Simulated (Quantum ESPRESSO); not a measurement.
# PrVO3: parallel and opposed starts, part 2 of 2

Aim: find out which collinear order of PrVO3 costs least.

Quantum ESPRESSO 7.5; PBE with U = 6 eV on Pr f and U = 3.2 eV on V d (atomic projectors); plane waves with SSSP 1.3 efficiency PBE potentials, no spin-orbit coupling.

So far: Starting point; Run 1 (ferro ++).

## Step 3: Start 2: ferri +−

Contents of pw.in:

```
&CONTROL
  calculation = 'scf'
  prefix = 'pwscf'
  outdir = './tmp'
  pseudo_dir = './pseudo'
  disk_io = 'nowf'
/
&SYSTEM
  ibrav = 0
  nat = 5
  ntyp = 3
  ecutwfc = 69
  ecutrho = 550
  nbnd = 31
  occupations = 'smearing'
  smearing = 'fd'
  degauss = 0.00734986
  nspin = 2
  starting_magnetization(1) = 0.1538
  starting_magnetization(2) = -0.1538
  starting_magnetization(3) = 0
/
&ELECTRONS
  conv_thr = 5d-06
  electron_maxstep = 150
  mixing_beta = 0.3
/
ATOMIC_SPECIES
Pr    140.9077 Pr.paw.z_13.atompaw.wentzcovitch.v1.2.upf
V      50.9415 v_pbe_v1.4.uspp.F.UPF
O      15.9990 O.pbe-n-kjpaw_psl.0.1.UPF
CELL_PARAMETERS bohr
   7.3510346248    0.0000000000    0.0000000000
   0.0000000000    7.3510346248    0.0000000000
   0.0000000000    0.0000000000    7.3510346248
ATOMIC_POSITIONS crystal
Pr      0.0000000000    0.0000000000    0.0000000000
V       0.5000000000    0.5000000000    0.5000000000
O       0.5000000000    0.5000000000    0.0000000000
O       0.0000000000    0.5000000000    0.5000000000
O       0.5000000000    0.0000000000    0.5000000000
K_POINTS automatic
6 6 6 0 0 0
HUBBARD {atomic}
U Pr-4f 6.0000
U V-3d 3.2000
```

On the command line:

```console
> OMP_NUM_THREADS=1 mpirun -n 2 pw.x -nk 2 -in pw.in > pw.out
```

What it wrote:

```text
[banner, memory and clock lines left out]
Program PWSCF v.7.5 starts

     file Pr.paw.z_13.atompaw.wentzcovitch.v1.2.upf: wavefunction(s)  6S 0P 5D 0D 0F renormalized
     file O.pbe-n-kjpaw_psl.0.1.UPF: wavefunction(s)  2P renormalized
     Message from routine setup:
     using ibrav=0 with symmetry is DISCOURAGED, use correct ibrav instead

     bravais-lattice index     =            0
     lattice parameter (alat)  =       7.3510  a.u.
     unit-cell volume          =     397.2331 (a.u.)^3
     number of atoms/cell      =            5
     number of atomic types    =            3
     number of electrons       =        44.00
     number of Kohn-Sham states=           31
     kinetic-energy cutoff     =      69.0000  Ry
     charge density cutoff     =     550.0000  Ry
     scf convergence threshold =      5.0E-06
     mixing beta               =       0.3000
     number of iterations used =            8  plain     mixing
     Exchange-correlation= SLA  PW   PBX  PBC
                           (   1   4   3   4   0   0   0)
     Hubbard projectors: atomic
     Hubbard parameters of DFT+U (Dudarev formulation) in eV:
     U(Pr-4f) =  6.0000
     U(V-3d) =  3.2000

     Internal variables: lda_plus_u =T, lda_plus_u_kind = 0

     Internal variables: orbital_resolved =F, hub_pot_fix =F, apply_U = F

     celldm(1)=   7.351035  celldm(2)=   0.000000  celldm(3)=   0.000000
     celldm(4)=   0.000000  celldm(5)=   0.000000  celldm(6)=   0.000000

     crystal axes: (cart. coord. in units of alat)
               a(1) = (   1.000000   0.000000   0.000000 )
               a(2) = (   0.000000   1.000000   0.000000 )
               a(3) = (   0.000000   0.000000   1.000000 )

     reciprocal axes: (cart. coord. in units 2 pi/alat)
               b(1) = (  1.000000  0.000000  0.000000 )
               b(2) = (  0.000000  1.000000  0.000000 )
               b(3) = (  0.000000  0.000000  1.000000 )

     PseudoPot. # 1 for Pr read from file:
     Pr.paw.z_13.atompaw.wentzcovitch.v1.2.upf
     Pseudo is Projector augmented-wave + core cor, Zval = 13.0

     PseudoPot. # 2 for V  read from file:
     v_pbe_v1.4.uspp.F.UPF
     Pseudo is Ultrasoft + core correction, Zval = 13.0

     PseudoPot. # 3 for O  read from file:
     O.pbe-n-kjpaw_psl.0.1.UPF
     Pseudo is Projector augmented-wave + core cor, Zval =  6.0

     atomic species   valence    mass     pseudopotential
     Pr               13.00   140.90770     Pr( 1.00)
     V                13.00    50.94150     V ( 1.00)
     O                 6.00    15.99900     O ( 1.00)

     Starting magnetic structure
     atomic species   magnetization
     Pr              0.154
     V              -0.154
     O               0.000

     48 Sym. Ops., with inversion, found

   Cartesian axes

     site n.     atom                  positions (alat units)
         1        Pr     tau(   1) = (   0.0000000   0.0000000   0.0000000  )
         2        V      tau(   2) = (   0.5000000   0.5000000   0.5000000  )
         3        O      tau(   3) = (   0.5000000   0.5000000   0.0000000  )
         4        O      tau(   4) = (   0.0000000   0.5000000   0.5000000  )
         5        O      tau(   5) = (   0.5000000   0.0000000   0.5000000  )

     number of k points=    20  Fermi-Dirac smearing, width (Ry)=  0.0073
                       cart. coord. in units 2pi/alat
        k(    1) = (   0.0000000   0.0000000   0.0000000), wk =   0.0046296
        k(    2) = (   0.0000000   0.0000000   0.1666667), wk =   0.0277778
        k(    3) = (   0.0000000   0.0000000   0.3333333), wk =   0.0277778
        k(    4) = (   0.0000000   0.0000000  -0.5000000), wk =   0.0138889
        k(    5) = (   0.0000000   0.1666667   0.1666667), wk =   0.0555556
        [... 15 further k-points ...]

     Dense  grid:    86407 G-vectors     FFT dimensions: (  60,  60,  60)

     Smooth grid:    30839 G-vectors     FFT dimensions: (  40,  40,  40)

     Check: negative core charge=   -0.000002
     Generating pointlists ...
     new r_m :   0.2917 (alat units)  2.1442 (a.u.) for type    1
     new r_m :   0.2063 (alat units)  1.5162 (a.u.) for type    2
     new r_m :   0.2063 (alat units)  1.5162 (a.u.) for type    3

     Initial potential from superposition of free atoms

     starting charge      43.9914, renormalised to      44.0000

     negative rho (up, down):  1.690E-04 2.332E-04

     STARTING HUBBARD OCCUPATIONS:

     =================== HUBBARD OCCUPATIONS ===================
     ------------------------ ATOM    1 ------------------------
     Tr[ns(  1)] (up, down, total) =   2.00000  0.00000  2.00000
     Atomic magnetic moment for atom   1 =   2.00000
     [... lines left out ...]
     ------------------------ ATOM    2 ------------------------
     Tr[ns(  2)] (up, down, total) =   0.00000  3.00000  3.00000
     Atomic magnetic moment for atom   2 =  -3.00000
     [... lines left out ...]
     Number of occupied Hubbard levels =    5.0000

     Atomic wfc used for Hubbard projectors are NOT orthogonalized

     Starting wfcs are   54 randomized atomic wfcs
     Checking if some PAW data can be deallocated...

     Self-consistent Calculation

     iteration #  1     ecut=    69.00 Ry     beta= 0.30
     Davidson diagonalization with overlap
     ethr =  1.00E-02,  avg # of iterations =  2.0

     =================== HUBBARD OCCUPATIONS ===================
     ------------------------ ATOM    1 ------------------------
     Tr[ns(  1)] (up, down, total) =   0.55012  0.05507  0.60520
     Atomic magnetic moment for atom   1 =   0.49505
     [... lines left out ...]
     ------------------------ ATOM    2 ------------------------
     Tr[ns(  2)] (up, down, total) =   1.02151  3.86662  4.88813
     Atomic magnetic moment for atom   2 =  -2.84512
     [... lines left out ...]
     Number of occupied Hubbard levels =    5.4933

     negative rho (up, down):  6.492E-04 1.126E-04

     total energy              =    -777.01545756 Ry
     estimated scf accuracy    <       3.80214771 Ry

     total magnetization       =    -2.55 Bohr mag/cell
     absolute magnetization    =     3.77 Bohr mag/cell

     iteration #  2     ecut=    69.00 Ry     beta= 0.30
     Davidson diagonalization with overlap
     ethr =  8.64E-03,  avg # of iterations =  3.5

     negative rho (up, down):  7.142E-04 1.275E-04

     total energy              =    -771.35572029 Ry
     estimated scf accuracy    <     104.27961357 Ry

     total magnetization       =    -0.60 Bohr mag/cell
     absolute magnetization    =     1.20 Bohr mag/cell

     [... further iterations left out ...]

     iteration # 33     ecut=    69.00 Ry     beta= 0.30
     Davidson diagonalization with overlap
     ethr =  3.16E-08,  avg # of iterations =  2.4

     negative rho (up, down):  1.987E-03 6.711E-05

     total energy              =    -778.52359117 Ry
     estimated scf accuracy    <       0.00008996 Ry

     total magnetization       =     0.73 Bohr mag/cell
     absolute magnetization    =     4.18 Bohr mag/cell

     iteration # 34     ecut=    69.00 Ry     beta= 0.30
     Davidson diagonalization with overlap
     ethr =  3.16E-08,  avg # of iterations =  1.2

     negative rho (up, down):  1.987E-03 6.741E-05

     Magnetic moment per site  (integrated on atomic sphere of radius R)
     atom   1 (R=0.292)  charge=  9.6544  magn=  2.2528
     atom   2 (R=0.206)  charge=  9.6753  magn= -1.2948
     atom   3 (R=0.206)  charge=  5.3975  magn=  0.0300
     atom   4 (R=0.206)  charge=  5.3975  magn=  0.0300
     atom   5 (R=0.206)  charge=  5.3975  magn=  0.0300

     End of self-consistent calculation

     =================== HUBBARD OCCUPATIONS ===================
     ------------------------ ATOM    1 ------------------------
     Tr[ns(  1)] (up, down, total) =   2.41235  0.06577  2.47812
     Atomic magnetic moment for atom   1 =   2.34659
     [... lines left out ...]
     ------------------------ ATOM    2 ------------------------
     Tr[ns(  2)] (up, down, total) =   1.41446  3.07764  4.49210
     Atomic magnetic moment for atom   2 =  -1.66318
     [... lines left out ...]
     Number of occupied Hubbard levels =    6.9702

     [... lines left out ...]
     the Fermi energy is    14.3760 ev

!    total energy              =    -778.52360063 Ry
     estimated scf accuracy    <       0.00000367 Ry
     smearing contrib. (-TS)   =      -0.02361636 Ry
     internal energy E=F+TS    =    -778.49998428 Ry

     The total energy is F=E-TS. E is the sum of the following terms:
     one-electron contribution =     -79.79635496 Ry
     hartree contribution      =      72.66671852 Ry
     xc contribution           =     -54.44727949 Ry
     ewald contribution        =    -269.32672488 Ry
     Hubbard energy            =       0.47775556 Ry
     one-center paw contrib.   =    -448.07409903 Ry

     total magnetization       =     0.74 Bohr mag/cell
     absolute magnetization    =     4.18 Bohr mag/cell

     convergence has been achieved in  34 iterations
```

The job ended after 3.1 min (2 MPI ranks of Arm Neoverse V2, shared host; peak memory 1.1 GiB).

Spin moment in the atom's sphere by atom:

| atom | spin moment in the atom's sphere (μB) |
| --- | --- |
| Pr1 | 2.25 |
| V2 | -1.29 |
| O3 | 0.03 |
| O4 | 0.03 |
| O5 | 0.03 |

Numbers from this step:

```
smearing term TS       : 0.3213 eV
magnetization          : 0.737 μB
absolute magnetization : 4.178 μB
final state            : ferrimagnetic
```

Spin density in the ac plane at fractional y = 0.500, with atoms of V and O within 0.2 Å of it.

Ten even steps from '0' (-1.3 e/Å³) to '9' (0.1 e/Å³), each cell a mean:
```
99999999999999
99999999999999
99999999999999
99999899999999
99998778789999
99998624379999
99999810489999
99998601279999
99998768678999
99999889889999
99999999999999
99999999999999
99999999999999
99999999999999
```
Columns run along a (3.9 Å), rows up along c (3.9 Å). Atoms in or near the plane, at fractional coordinates: V at (0.50, 0.50), O at (0.50, 0.00), O at (0.00, 0.50).

Valence density in the ac plane at fractional y = 0.500, with atoms of V and O within 0.2 Å of it. It is the smooth field of the valence electrons, not physical close to the nuclei.

Ten even steps from '_' (0 e/Å³) to '@' (10 e/Å³), each cell a mean:
```
__________::==++==..________
__________..::--::__________
____________________________
____________________________
....______..::--::________..
++--..____--@@@@##::____::==
**++::__..++@@--@@--____--++
++==..____==@@@@@@::____::==
::::______..==++--..____..::
______________..____________
____________________________
____________..::..__________
__________::==++--..________
__________::++**++..________
```
Columns run along a (3.9 Å), rows up along c (3.9 Å). Atoms in or near the plane, at fractional coordinates: V at (0.50, 0.50), O at (0.50, 0.00), O at (0.00, 0.50).

## Step 4: Run 3 (no spin polarisation)

Changes to pw.in since step 3:

```diff
@@ -17,6 +17,2 @@
   degauss = 0.00734986
-  nspin = 2
-  starting_magnetization(1) = 0.1538
-  starting_magnetization(2) = -0.1538
-  starting_magnetization(3) = 0
 /
```

What it wrote:

```text
     [... lines left out ...]
Program PWSCF v.7.5 starts
     [... lines left out ...]
     number of atoms/cell      =            5
     [... lines left out ...]
     number of electrons       =        44.00
     number of Kohn-Sham states=           31
     kinetic-energy cutoff     =      69.0000  Ry
     charge density cutoff     =     550.0000  Ry
     scf convergence threshold =      5.0E-06
     [... lines left out ...]
     48 Sym. Ops., with inversion, found
     [... lines left out ...]
     number of k points=    20  Fermi-Dirac smearing, width (Ry)=  0.0073
     [... lines left out ...]
     iteration # 34     ecut=    69.00 Ry     beta= 0.30
     [... lines left out ...]
     Tr[ns(  1)] =   2.22802
     [... lines left out ...]
     Tr[ns(  2)] =   4.65029
     [... lines left out ...]
     the Fermi energy is    15.4939 ev
!    total energy              =    -778.24683016 Ry
     estimated scf accuracy    <       0.00000492 Ry
     smearing contrib. (-TS)   =      -0.04089196 Ry
     [... lines left out ...]
     convergence has been achieved in  34 iterations
```

It took 100 s on 2 MPI ranks; peak memory 1 GiB; 3.3 min of CPU time.

This step gave:

```yaml
smearing_term_ts: 0.5564 eV
final_state: non-magnetic (no spin polarisation)
```

## Step 5: Ranking

An order is kept where moments of 0.15 μB or more survive with the typed signs; meshes match where a doubled cell samples the same k points as the first cell.

Ferrimagnetic means that a moment over 0.15 μB on a transition or rare-earth metal, induced ones included, opposes the net moment. Orders:

| start | final state | typed order kept | energy over the lowest (meV a seeded atom) | largest site moment (μB) | net moment (μB a cell of the first run) | mesh matched | CPU time (s) |
| --- | --- | --- | --- | --- | --- | --- | --- |
| ferro ++ | ferromagnetic | yes | 0 | 2.381 | 4 | yes | 406 |
| ferri +- | ferrimagnetic | yes | 610.5 | 2.253 | 0.7368 | yes | 370.6 |
| no spin polarisation | non-magnetic | - | 2493 | 0 | 0 | yes | 199.3 |

## Step 6: Fillings of the first corrected shells

| start | type | spin | occupation numbers |
| --- | --- | --- | --- |
| ferro ++ | Pr | up | 0.009 0.014 0.014 0.014 0.826 0.826 0.826 |
| ferro ++ | Pr | down | 0.004 0.004 0.004 0.005 0.013 0.013 0.013 |
| ferro ++ | V | up | 0.457 0.457 0.713 0.713 0.713 |
| ferro ++ | V | down | 0.201 0.201 0.201 0.416 0.416 |
| ferri +- | Pr | up | 0.015 0.015 0.015 0.562 0.602 0.602 0.602 |
| ferri +- | Pr | down | 0.005 0.005 0.005 0.009 0.014 0.014 0.014 |
| ferri +- | V | up | 0.199 0.199 0.199 0.409 0.409 |
| ferri +- | V | down | 0.447 0.447 0.728 0.728 0.728 |

## Step 7: Results

| Quantity | Value |
| --- | --- |
| moments, largest by run | 2.38, 2.25, 0 μB |
| spread of the energies of the runs with moments | 611 meV a seeded atom |

What this shows: Under a U these runs seem to end in unlike orbital states: the fillings of their corrected shells differ, or their energies lie too far apart for exchange alone. The differences are then no exchange energies, and the ranking says little of the magnetic order. Seeding all runs from one set of occupation matrices is the usual remedy. Open 4f shells have many stationary orbital fillings, so the state need not be the lowest, and spin-only moments miss the orbital part. Energies are free energies at an electronic temperature of 1160 K, which lowers moments and differences where the moments are itinerant. The smearing term is large for its width, so states at the Fermi level are partly filled: at this level the cell is a metal or has a gap of a few widths at most. Degenerate orbitals of a corrected shell are partly filled. Whether a state of lower symmetry lies under this one was not tested; under a U it often does.

[Logs and program files are shortened in this print: banners, set-up blocks, solver, clock and traceback lines can be left out without a mark of their own.]

[Logs are printed without paths, hosts, clocks, repeated set-up lines and the standing remarks that a program may print on its own settings, such as how far it seeks lower states.]

[Hosts, paths, dates, database ids (printed as entryN), source tags and the programs' standing remarks are cut or masked in the printed files.]

[Where a cell is said to come from a database of computed structures, the database is the Materials Project.]
